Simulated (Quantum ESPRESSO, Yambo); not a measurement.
# Diamond (Fd-3m, 2 atoms a cell): G0W0 with Yambo, start to end, part 2 of 3

How does a plane-wave GW calculation on Diamond (Fd-3m, 2 atoms a cell) run from the first input to the gap?

Quantum ESPRESSO 7.5 and Yambo 5.3.0; PBE and many-body steps on it, plane waves. Known limits of the many-body steps: not at the basis limit.

So far. Step 2 (Ground state): The gap is indirect, with the least direct gap 1.40 eV higher. Step 3 (Bands along the symmetry lines): The gap is 4.190 eV, −0.039 eV from the run before at this level.

### 4. Empty states on the mesh, 10×10×10 mesh, 137 bands

Level of this step: DFT, PBE, plane waves, norm-conserving pseudopotentials (Quantum ESPRESSO).

The sums over transitions need many empty states on a uniform mesh; this step solves for them.

pw.in reads:

```
&control
  calculation = 'nscf'
  prefix = 'x'
  outdir = 'o'
  pseudo_dir = 'pseudo'
/
&system
  ibrav = 0
  nat = 2
  ntyp = 1
  ecutwfc = 74.0
  nbnd = 137
  force_symmorphic = .true.
/
&electrons
  conv_thr = 1e-9
  electron_maxstep = 80
  diago_full_acc = .true.
  diago_thr_init = 5e-6
/
ATOMIC_SPECIES
  C 12.011 C.upf
CELL_PARAMETERS angstrom
  -0.0000000000 1.7833700000 1.7833700000
  1.7833700000 0.0000000000 1.7833700000
  1.7833700000 1.7833700000 0.0000000000
ATOMIC_POSITIONS crystal
  C 0.0000000000 0.0000000000 0.0000000000
  C 0.2500000000 0.2500000000 0.2500000000
K_POINTS automatic
  10 10 10 0 0 0
```

Run with:

```bash
$ OMP_NUM_THREADS=1 mpirun -n 8 pw.x -nk 4 -in pw.in > pw.out
```

Output:

```text
[banner, memory and clock lines left out]
Program PWSCF v.7.5 starts

     Atomic positions and unit cell read from directory:
     o/x.save/

     Message from routine setup:
     using ibrav=0 with symmetry is DISCOURAGED, use correct ibrav instead

     bravais-lattice index     =            0
     lattice parameter (alat)  =       4.7660  a.u.
     unit-cell volume          =      76.5510 (a.u.)^3
     number of atoms/cell      =            2
     number of atomic types    =            1
     number of electrons       =         8.00
     number of Kohn-Sham states=          137
     kinetic-energy cutoff     =      74.0000  Ry
     charge density cutoff     =     296.0000  Ry
     Exchange-correlation= PBE
                           (   1   4   3   4   0   0   0)

     celldm(1)=   4.766014  celldm(2)=   0.000000  celldm(3)=   0.000000
     celldm(4)=   0.000000  celldm(5)=   0.000000  celldm(6)=   0.000000

     crystal axes: (cart. coord. in units of alat)
               a(1) = (  -0.000000   0.707107   0.707107 )
               a(2) = (   0.707107   0.000000   0.707107 )
               a(3) = (   0.707107   0.707107   0.000000 )

     reciprocal axes: (cart. coord. in units 2 pi/alat)
               b(1) = ( -0.707107  0.707107  0.707107 )
               b(2) = (  0.707107 -0.707107  0.707107 )
               b(3) = (  0.707107  0.707107 -0.707107 )
     Pseudo is Norm-conserving + core correction, Zval =  4.0
     Generated using ONCVPSP code by D. R. Hamann
     Using radial grid of 1248 points,  4 beta functions with:
     C                 4.00    12.01100     C ( 1.00)

     24 Sym. Ops. (no inversion) found

   Cartesian axes

     site n.     atom                  positions (alat units)
         1        C      tau(   1) = (   0.0000000   0.0000000   0.0000000  )
         2        C      tau(   2) = (   0.3535534   0.3535534   0.3535534  )

     number of k points=    47
                       cart. coord. in units 2pi/alat
        k(    1) = (   0.0000000   0.0000000   0.0000000), wk =   0.0020000
        k(    2) = (   0.0707107   0.0707107  -0.0707107), wk =   0.0160000
        k(    3) = (   0.1414214   0.1414214  -0.1414214), wk =   0.0160000
[...]
[... 35 further rows ...]
        k(   46) = (  -0.0707107  -0.3535534   0.6363961), wk =   0.0480000
        k(   47) = (  -0.7071068   0.2828427   0.0000000), wk =   0.0240000

     Dense  grid:     6615 G-vectors     FFT dimensions: (  27,  27,  27)

     The potential is recalculated from file :
     o/x.save/charge-density

     Starting wfcs are    8 randomized atomic wfcs +  129 random wfcs

     Band Structure Calculation

     End of band structure calculation

          k = 0.0000 0.0000 0.0000 (   869 PWs)   bands (ev):

    -8.1303  13.3585  13.3585  13.3585  18.9841  18.9841  18.9841  26.6878
    32.6551  40.2185  40.2185  40.9884  40.9884  40.9884  48.1681  60.6130
    60.6130  60.6130  81.5255  81.5255  81.5255  85.7548  85.7548  87.9125
[...]
[... 6 further rows ...]
[...]
293.2677

          k = 0.0707 0.0707-0.0707 (   845 PWs)   bands (ev):

[...]
[... 6 further rows ...]
[...]
289.8433

          k = 0.1414 0.1414-0.1414 (   833 PWs)   bands (ev):

[...]
200.3230 200.3774 200.3774 203.0604 203.4909 203.9202 203.9202 205.7895
     [... 6 further rows ...]
   276.6814 276.6814 277.4526 281.3147 282.8143 282.8143 287.1457 288.6348
   288.6348

          k = 0.2121 0.2121-0.2121 (   827 PWs)   bands (ev):

     [... further k-points ...]

     highest occupied, lowest unoccupied level (ev):    13.3585   17.5877

     XML data file, pseudopotentials, collected wavefunctions
```

Elapsed: 9.3 s, on 8 MPI ranks of Intel Xeon 6975P-C (Granite Rapids), shared host; peak memory 0.45 GiB.

Numbers from this step:

```
gap                                                           : 4.229 eV
k of the valence top                                          : 0, 0, 0
k of the conduction bottom                                    : 0, 0.4, 0.4
least direct gap                                              : 5.626 eV
k points computed                                             : 47
lowest point of the top converged band, above the valence top : 268.4129 eV
```

On this mesh the gap is 4.229 eV.

### 5. Conversion and set-up

This step: Yambo 5.3.0; conversion and set-up on PBE, plane waves, norm-conserving pseudopotentials.

The states are converted to the many-body program's format and the q mesh is built.

Run with:

```bash
$ (cd o/x.save; p2y > p2y.log; mv SAVE ../..); yambo > setup.log
```

Output:

```text
 Yambo, version 5.3.0

 [02] CORE Variables Setup
 =========================

  [02.01] Unit cells
  ==================

  Cell kind             :  FCC
  Atoms in the cell     :  C
  number of C  atoms    :  2

  List of atomic masses
  Mass of C     :  12.01100

  List of atomic coordinates    : [cc]
  C1       :  0.000000  0.000000  0.000000  order 1
  C2       :  1.685040  1.685040  1.685040  order 2

  Alat factors          :  3.370081  3.370081  3.370081 [a.u.]
  Direct lattice volume :  76.55102 [a.u.]
  Direct lattice vectors:  A[ 1 ]  A[ 2 ]  A[ 3 ]
   A[ 1 ]: -0.000000  1.000000  1.000000  [iru]
  -0.000000  3.370081  3.370081  [cc]
   A[ 2 ]:  1.000000  0.000000  1.000000  [iru]
   3.370081  0.000000  3.370081  [cc]
   A[ 3 ]:  1.000000  1.000000  0.000000  [iru]
   3.370081  3.370081  0.000000  [cc]

  Recip. lattice volume :  3.240325 [a.u.]
  Recip. lattice vectors:  B[ 1 ]  B[ 2 ]  B[ 3 ]
   B[ 1 ]: -0.500000  0.500000  0.500000  [iku]
  -0.932201  0.932201  0.932201  [cc]
   B[ 2 ]:  0.500000 -0.500000  0.500000  [iku]
   0.932201 -0.932201  0.932201  [cc]
   B[ 3 ]:  0.500000  0.500000 -0.500000  [iku]
   0.932201  0.932201 -0.932201  [cc]

  [02.02] Symmetries
  ==================

  Inversion symmetry    : yes
  Spatial inversion     : no
  Inversion index       :  25
  K-space Time-reversal : yes
  Magnetic symmetries   : no
  Time-reversal derived K-space symmetries:   25   48
  Group table correct   : yes
  Symmetries units      :  [cc]

   [S  1]:   1.0000     -0.26553E-16 -0.26553E-16 -0.26553E-16   1.0000      0.26553E-16  0.26553E-16  0.26553E-16   1.0000
   [S  2]:  -1.0000      0.26553E-16 -0.26553E-16  0.26553E-16  -1.0000      0.26553E-16 -0.26553E-16 -0.26553E-16   1.0000
   [S  3]:  -1.0000     -0.26553E-16  0.26553E-16  0.26553E-16   1.0000     -0.26553E-16 -0.26553E-16  0.26553E-16  -1.0000
[...]
[S  9]: -0.26553E-16   1.0000     -0.26553E-16  0.26553E-16 -0.26553E-16   1.0000       1.0000      0.26553E-16  0.26553E-16
   [S 10]: -0.26553E-16  -1.0000      0.26553E-16  0.26553E-16  0.26553E-16  -1.0000       1.0000     -0.26553E-16 -0.26553E-16
     [... 36 further rows ...]
   [S*47]:   1.0000     -0.26553E-16  0.26553E-16 -0.26553E-16  0.26553E-16  -1.0000      0.26553E-16   1.0000     -0.26553E-16
   [S*48]:   1.0000      0.26553E-16 -0.26553E-16 -0.26553E-16 -0.26553E-16   1.0000      0.26553E-16  -1.0000      0.26553E-16

  [02.03] Reciprocal space
  ========================

  nG shells         :  117
  nG charge         :   6615
  nG WFs            :  1182
  nC WFs            :   869
  G-vecs. in first 11 shells:  [ Number ]
     1    9   15   27   51   59   65   89  113
   137  169
  ...
  Shell energy in first 11 shells:  [ mHa ]
    0.00000      1303.50      1738.00      3475.99      4779.49      5213.99      6951.99      8255.49      8689.99
    10428.0      11731.5
  ...

  [02.04] K-grid lattice
[...]
WF components:   830
  [... 32 further k-points ...]
  K [47]         [rlu]:  0.200000 -0.500000 -0.300000
         WF components:   812

  [02.05] Energies & Occupations
  ==============================

  [X] === General ===
  [X] Electronic Temperature                        :  0.000000  0.000000 [eV K]
  [X] Bosonic    Temperature                        :  0.000000  0.000000 [eV K]
  [X] Finite Temperature mode                       : no
  [X] El. density                                   :  0.70524E+24 [cm-3]
  [X] Fermi Level                                   :  13.35851 [eV]

  [X] === Gaps and Widths ===
  [X] Conduction Band Min                           :  4.229215 [eV]
  [X] Valence Band Max                              :  0.000000 [eV]
  [X] Filled Bands                                  :   4
  [X] Empty Bands                                   :    5  137
  [X] Direct Gap                                    :  5.625542 [eV]
  [X] Direct Gap localized at k                     :  1
  [X] Indirect Gap                                  :  4.229215 [eV]
  [X] Indirect Gap between kpts                     :   1  28
  [X] Last valence band width                       :  8.133263 [eV]
  [X] 1st conduction band width                     :  5.284058 [eV]

  E @ K [ 1]:  [eV]
   -21.489     -0.68080E-11 -0.52008E-11   0.0000       5.6255       5.6255       5.6255       13.329
  occ @ K [ 1]
   2.000000  2.000000  2.000000  2.000000  0.000000  0.000000  0.000000  0.000000
  E @ K [ 2]:  [eV]
  -21.21223  -1.67480  -0.44653  -0.44653   6.21224   6.21224   6.57114  13.56565
  occ @ K [ 2]
[...]
E @ K [ 3]:  [eV]
[...]
occ @ K [ 3]
[...]
E @ K [ 8]:  [eV]
[...]
occ @ K [ 8]
[...]
E @ K [ 9]:  [eV]
[...]
occ @ K [ 9]
[...]
E @ K [10]:  [eV]
[...]
occ @ K [10]
[...]
E @ K [11]:  [eV]
[...]
occ @ K [11]
[...]
E @ K [12]:  [eV]
[...]
occ @ K [12]
[...]
E @ K [13]:  [eV]
[...]
occ @ K [13]
[...]
E @ K [14]:  [eV]
[...]
occ @ K [14]
[...]
[... 32 further k-points ...]
  E @ K [47]:  [eV]
  -12.08600 -12.08600  -8.13326  -8.13326   9.43627   9.43627  13.52797  13.52797
  occ @ K [47]
   2.000000  2.000000  2.000000  2.000000  0.000000  0.000000  0.000000  0.000000

 [03] Transferred momenta grid and indexing
 ==========================================

 IBZ Q-points                                      :   47
 BZ  Q-points                                      :  1000

 K/Q-points units:
 rlu = crystal or reduced units; cc = cartesian coordinates; iku = interal k-units

 Q [ 1]         [rlu]:  0.000000  0.000000  0.000000
 Q [ 2]         [rlu]: -0.96442E-17 -0.96442E-17  0.10000
 Q [ 3]         [rlu]: -0.20298E-16 -0.20298E-16  0.20000
[...]
Q [ 8]         [rlu]: -0.91396E-17  0.10000      0.20000
 Q [ 9]         [rlu]: -0.13734E-17  0.10000      0.30000
 Q [10]         [rlu]:  0.35031E-16  0.10000      0.40000
     [... 35 further rows ...]
 Q [46]         [rlu]:  0.200000  0.400000 -0.300000
 Q [47]         [rlu]:  0.200000 -0.500000 -0.300000

  [03.01] X indexes
  =================

   [03.01.01] Sigma indexes
   ========================

 [06] Game Over & Game summary
```

[end of part 2 of 3]

[Paths, hosts, dates, memory and timing lines, banners, echoed tables and standing remarks are left out of the program output.]

[Logs are printed without paths, hosts, clocks, repeated set-up lines and the standing remarks that a program may print on its own settings, such as how far it seeks lower states.]

[Runs of the session that timed out or met a known fault of the program may be left out.]

[Hosts, paths, dates, database ids (printed as entryN), source tags and the programs' standing remarks are cut or masked in the printed files.]
